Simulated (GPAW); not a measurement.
# WS2 (Tungstenite): changed settings of a GW run in GPAW

A base run on WS2 (Tungstenite), then changed inputs.

Main program and level: GPAW 26.7.0; LDA and many-body steps on it, plane waves.

The database entry behind the starting cell differs from later determinations by our own check (an axis about 1.4 % long against later determinations), so it need not match the best structure at ambient conditions.

## 1. The structure

The structure is hexagonal, space group P6_3/mmc (No. 194). The conventional cell has a = 3.180 Å, b = 3.180 Å, c = 12.500 Å, α = 90.00°, β = 90.00°, γ = 120.00°. W has 6 S at 2.41 Å nearest. S has 3 W at 2.41 Å nearest. Farther neighbours and most contacts between anions are not listed.

Structure file:

```xyz
6
Lattice="3.1800 0.0000 0.0000 -1.5900 2.7540 0.0000 0.0000 0.0000 12.5000" Properties=species:S:1:pos:R:3 pbc="T T T"
W     0.0000    1.8360    3.1250
W     1.5900    0.9180    9.3750
S     0.0000    1.8360    7.8125
S     1.5900    0.9180    1.5625
S     0.0000    1.8360   10.9375
S     1.5900    0.9180    4.6875
```

The cell and positions come from the Crystallography Open Database and are kept as given unless a step says otherwise. Spin-orbit coupling is left out unless a step names it.

## 2. Base

This step: GPAW 26.7.0; G0W0 on LDA, plane waves, PAW.

Now the one-shot GW correction: screening in the RPA, then the self-energy of the levels asked for.

The input, run.py:

```python
import json
import numpy as np
from gpaw.mpi import world
from gpaw.response.g0w0 import G0W0

gw = G0W0('full.gpw',
    filename='gw',
    kpts=[0, 4, 8],
    bands=(24, 28),
    ecut=100,
    nbands=248,
    integrate_gamma='WS',
    mpa={'npoles': 4, 'wrange': [0, 40], 'varpi': 20.0, 'eta0': 0.01, 'eta_rest': 1.0, 'alpha': 1})
gw.calculate()
res = {mode: {k: v for k, v in r.items() if k != 'sigma_eskwn'}
       for mode, r in gw.all_results.items()}

if world.rank == 0:
    with open('result.json', 'w') as f:
        json.dump(res, f, default=lambda x: x.tolist())
```

Started as:

```console
mpirun -n 4 gpaw python run.py
```

Numbers of over 12 decimals in the logs are rounded to 6 here.

The log of the run:

```text
Using integrator: PointIntegrator
FrequencyGridDescriptor(from 0.000+0.010j to 40.000+20.000j eV, 8 points)
Nonperiodic BCs:  [False False False]
Using integrator: PointIntegrator
FrequencyGridDescriptor(from 0.000+0.010j to 40.000+20.000j eV, 8 points)
Nonperiodic BCs:  [False False False]
  ___  _ _ _
 |   || | | |
 | | || | | |
 |__ ||_____|
 |___|

BZ k-points: Symmetries present (total): 12

  [... matrices ...]
72 k-points: 6 x 6 x 2 Monkhorst-Pack grid + [1/12,1/12,1/4]
14 k-points in the irreducible part of the Brillouin zone
       k-points in crystal coordinates                weights
   0:     0.00000000    0.00000000    0.00000000          1/72
   1:     0.00000000    0.00000000    0.50000000          1/72
   2:     0.16666667    0.00000000    0.00000000          6/72
   3:     0.16666667    0.00000000    0.50000000          6/72
   4:     0.33333333   -0.16666667    0.00000000          6/72
   5:     0.33333333   -0.16666667    0.50000000          6/72
   6:     0.33333333    0.00000000    0.00000000          6/72
   7:     0.33333333    0.00000000    0.50000000          6/72
   8:     0.33333333    0.33333333    0.00000000          2/72
   9:     0.33333333    0.33333333    0.50000000          2/72
          ...
  13:     0.50000000    0.50000000    0.50000000          3/72

Distributing spins, k-points and bands (1 x 3 x 4) over 4 processes
Number of blocks: 1

Quasi particle states:
k-points (IBZ indices): [0, 4, 8]
Band range: (24, 28)
  [... matrices ...]
Computational parameters:
Plane wave cut-off: 100 eV
Number of bands: 248
Coulomb cutoff: None
Broadening: 0.1 eV

fxc modes: GW
Kernel: RPA
Using multipole approximation:
  Number of poles: 4
  Energy range: Re(E[-1]) = 1.470 Hartree
  Imaginary range: Im(E[-1]) = 0.735 Hartree
  Imaginary shift: Im(E[1]) = 0.037 Hartree
  Imaginary Origin shift: Im(E[0])= 0.000 Hartree
Summing all q:

Calculating screened Coulomb potential
No Coulomb truncation
FrequencyGridDescriptor(from 0.000+0.010j to 40.000+20.000j eV, 8 points)
Removing empty qpoint cache files...

Calculating chi0 body with:
    Ground state adapter containing:
    Number of spins: 1
    Number of kpoints: 72
    Number of irreducible kpoints: 14
    Number of completely occupied states: 26
    Number of partially occupied states: 26
    Occupied states memory: 6.3984375 M / cpu

    Linear response parametrization:
    q_c: [1.3877787807814457e-17, 1.3877787807814457e-17, 0.0]
    Number of frequency points: 8
    Planewave cutoff: 100.0
    Number of bands: 248
    Number of planewaves: 267
    Broadening (eta): 1e-06
    comm.size: 4
    kncomm.size: 4
    blockcomm.size: 1

    Memory estimate of potentially large arrays:
        chi0_wGG: 8.702271 M / cpu
Integrating chi0 body.

Symmetries of q_c:
    Direct symmetries (Uq -> q): 12
    Indirect symmetries (TUq -> q): 0
In total 12 allowed symmetries.

  [... matrices ...]
14 groups of equivalent kpoints. 80.555556% reduction.

Integral kind: response function
Integrating chi0 head and wings.

Symmetries of q_c:
    Direct symmetries (Uq -> q): 12
    Indirect symmetries (TUq -> q): 0
In total 12 allowed symmetries.

  [... matrices ...]
14 groups of equivalent kpoints. 80.555556% reduction.

Integral kind: response function wings

Calculating chi0 body with:
    Ground state adapter containing:
    Number of spins: 1
    Number of kpoints: 72
    Number of irreducible kpoints: 14
    Number of completely occupied states: 26
    Number of partially occupied states: 26
[... the further q-points ...]

Results:
f:      Occupation numbers
eps:     KS-eigenvalues [eV]
vxc:     KS vxc [eV]
exx:     Exact exchange [eV]
sigma:   Self-energies [eV]
dsigma:  Self-energy derivatives
Z:       Renormalization factors
qp:      QP-energies [eV]

k-point 0 (0): (0.000, 0.000, 0.000)                GW
band       f     eps     vxc     exx   sigma  dsigma       Z      qp
                                                                   GW
  24   1.000   7.030 -17.252 -18.118   1.153  -0.320   0.757   7.247
  25   1.000   8.176 -19.092 -19.393   0.683  -0.317   0.759   8.466
  26   0.000  10.400 -18.631 -13.755  -3.799  -0.313   0.762  11.220
  27   0.000  10.400 -18.631 -13.755  -3.799  -0.313   0.762  11.220

k-point 1 (4): (0.333, -0.167, 0.000)                GW
band       f     eps     vxc     exx   sigma  dsigma       Z      qp
                                                                   GW
  24   1.000   6.635 -18.293 -19.460   1.476  -0.327   0.753   6.868
  25   1.000   6.668 -18.381 -19.501   1.457  -0.328   0.753   6.922
[...]
k-point 2 (8): (0.333, 0.333, 0.000)                GW
band       f     eps     vxc     exx   sigma  dsigma       Z      qp
                                                                   GW
[...]
25   1.000   7.584 -18.806 -19.083   0.709  -0.312   0.762   7.913
  26   0.000   9.302 -20.191 -15.763  -3.252  -0.312   0.762  10.198
  27   0.000   9.302 -20.191 -15.763  -3.252  -0.312   0.762  10.198
```

Run time: 9.3 min. Hardware: 4 MPI ranks of Arm Neoverse V1, shared host; peak memory 1.8 GiB.

Numbers from this step:

- G0W0 gap on the points computed: 1.382 eV
- least direct G0W0 gap on the computed points: 2.285 eV
- Z at the valence top: 0.7590
- Z at the conduction bottom: 0.7706
- starting gap on the mesh: 0.9686 eV
- k of the valence top: 0, 0, 0
- k of the conduction bottom: 0.3333, -0.1667, 0

The gap on the mesh goes from 0.97 eV to 1.38 eV, a correction of +0.41 eV.

## 3. Number of poles

Changes to run.py since step 2:

```diff
@@ -12,3 +12,3 @@
     integrate_gamma='WS',
-    mpa={'npoles': 4, 'wrange': [0, 40], 'varpi': 20.0, 'eta0': 0.01, 'eta_rest': 1.0, 'alpha': 1})
+    mpa={'npoles': 3, 'wrange': [0, 60], 'varpi': 20.0, 'eta0': 0.01, 'eta_rest': 1.0, 'alpha': 1})
 gw.calculate()
```

Started as:

```console
mpirun -n 4 gpaw python run.py
```

The log of the run:

```text
Using integrator: PointIntegrator
FrequencyGridDescriptor(from 0.000+0.010j to 60.000+20.000j eV, 6 points)
Nonperiodic BCs:  [False False False]
Using integrator: PointIntegrator
FrequencyGridDescriptor(from 0.000+0.010j to 60.000+20.000j eV, 6 points)
Nonperiodic BCs:  [False False False]
  ___  _ _ _
 |   || | | |
 | | || | | |
 |__ ||_____|
 |___|

BZ k-points: Symmetries present (total): 12

  [... matrices ...]
72 k-points: 6 x 6 x 2 Monkhorst-Pack grid + [1/12,1/12,1/4]
14 k-points in the irreducible part of the Brillouin zone
       k-points in crystal coordinates                weights
   0:     0.00000000    0.00000000    0.00000000          1/72
   1:     0.00000000    0.00000000    0.50000000          1/72
   2:     0.16666667    0.00000000    0.00000000          6/72
[...]
9:     0.33333333    0.33333333    0.50000000          2/72
          ...
  13:     0.50000000    0.50000000    0.50000000          3/72

Distributing spins, k-points and bands (1 x 3 x 4) over 4 processes
Number of blocks: 1

Quasi particle states:
k-points (IBZ indices): [0, 4, 8]
Band range: (24, 28)
  [... matrices ...]
Computational parameters:
Plane wave cut-off: 100 eV
Number of bands: 248
Coulomb cutoff: None
Broadening: 0.1 eV

fxc modes: GW
Kernel: RPA
Using multipole approximation:
  Number of poles: 3
  Energy range: Re(E[-1]) = 2.205 Hartree
  Imaginary range: Im(E[-1]) = 0.735 Hartree
  Imaginary shift: Im(E[1]) = 0.037 Hartree
  Imaginary Origin shift: Im(E[0])= 0.000 Hartree
Summing all q:

Calculating screened Coulomb potential
No Coulomb truncation
FrequencyGridDescriptor(from 0.000+0.010j to 60.000+20.000j eV, 6 points)
Removing empty qpoint cache files...

Calculating chi0 body with:
    Ground state adapter containing:
    Number of spins: 1
[...]
comm.size: 4
    kncomm.size: 4
    blockcomm.size: 1

    Memory estimate of potentially large arrays:
        chi0_wGG: 6.526703 M / cpu
Integrating chi0 body.

Symmetries of q_c:
    Direct symmetries (Uq -> q): 12
    Indirect symmetries (TUq -> q): 0
In total 12 allowed symmetries.

  [... matrices ...]
14 groups of equivalent kpoints. 80.555556% reduction.

Integral kind: response function
Integrating chi0 head and wings.

Symmetries of q_c:
    Direct symmetries (Uq -> q): 12
    Indirect symmetries (TUq -> q): 0
In total 12 allowed symmetries.

  [... matrices ...]
14 groups of equivalent kpoints. 80.555556% reduction.

Integral kind: response function wings

Calculating chi0 body with:
    Ground state adapter containing:
    Number of spins: 1
    Number of kpoints: 72
    Number of irreducible kpoints: 14
    Number of completely occupied states: 26
    Number of partially occupied states: 26
[... the further q-points ...]

Results:
f:      Occupation numbers
eps:     KS-eigenvalues [eV]
vxc:     KS vxc [eV]
exx:     Exact exchange [eV]
sigma:   Self-energies [eV]
dsigma:  Self-energy derivatives
Z:       Renormalization factors
qp:      QP-energies [eV]

k-point 0 (0): (0.000, 0.000, 0.000)                GW
band       f     eps     vxc     exx   sigma  dsigma       Z      qp
                                                                   GW
  24   1.000   7.030 -17.252 -18.118   1.122  -0.289   0.776   7.228
  25   1.000   8.176 -19.092 -19.393   0.666  -0.293   0.774   8.458
  26   0.000  10.400 -18.631 -13.755  -3.807  -0.285   0.778  11.232
[...]
k-point 1 (4): (0.333, -0.167, 0.000)                GW
band       f     eps     vxc     exx   sigma  dsigma       Z      qp
                                                                   GW
[...]
k-point 2 (8): (0.333, 0.333, 0.000)                GW
band       f     eps     vxc     exx   sigma  dsigma       Z      qp
                                                                   GW
[...]
26   0.000   9.302 -20.191 -15.763  -3.269  -0.285   0.778  10.204
  27   0.000   9.302 -20.191 -15.763  -3.269  -0.285   0.778  10.204
```

Run time: 8 min. Hardware: 4 MPI ranks; peak memory 1.8 GiB.

Numbers from this step:

```yaml
g0w0_gap_on_the_points_computed: 1.388 eV
least_direct_g0w0_gap_on_the_computed_points: 2.303 eV
z_at_the_valence_top: 0.7737
z_at_the_conduction_bottom: 0.7853
starting_gap_on_the_mesh: 0.9686 eV
k_of_the_valence_top: 0, 0, 0
k_of_the_conduction_bottom: 0.3333, -0.1667, 0
```

Against G0W0 in GPAW (6×6×2 mesh, 248 bands, screening to 100 eV, multipole), the gap moves by +0.006 eV.

## 4. Side by side

Times are wall times on 4 MPI ranks of Arm Neoverse V1, shared host, good to a factor of about two.

```
            run   mesh  bands  screening cutoff (eV)  DFT gap (eV)  gap on the mesh (eV)  direct (eV)     time
           base  6×6×2    248                    100         0.969                 1.382        2.285  9.3 min
number of poles  6×6×2    248                    100         0.969                 1.388        2.303    8 min
```

## 5. Results

```json
{"base": "1.382 eV", "number of poles": "1.388 eV", "known limits": "not at the basis limit; no spin-orbit coupling; coarse k mesh"}
```

In words: Number of poles: +0.006 eV against base. Bands and cutoff are finite, so the gap is not at the basis limit. The miss can reach some tenths of an eV and take either sign; the mesh is an error of its own. These stock PAW sets were not made for GW; the filled d or f shell of W lies in the frozen core, which bears on start and correction. In the G0W0 runs levels were corrected at 3 k points alone, so a gap called «on the mesh» is the least over those, and an edge elsewhere would be missed. The 6×6×2 mesh is coarse for this cell, which bears on the long-range parts of exchange and screening. The many-body steps are scalar-relativistic: spin-orbit coupling is not in them.

[Paths, hosts, dates, memory and timing lines, banners, echoed tables and standing remarks are left out of the program output.]

[Logs are printed without paths, hosts, clocks, repeated set-up lines and the standing remarks that a program may print on its own settings, such as how far it seeks lower states.]

[Runs of the session that timed out or met a known fault of the program may be left out.]

[Hosts, paths, dates, database ids (printed as entryN), source tags and the programs' standing remarks are cut or masked in the printed files.]
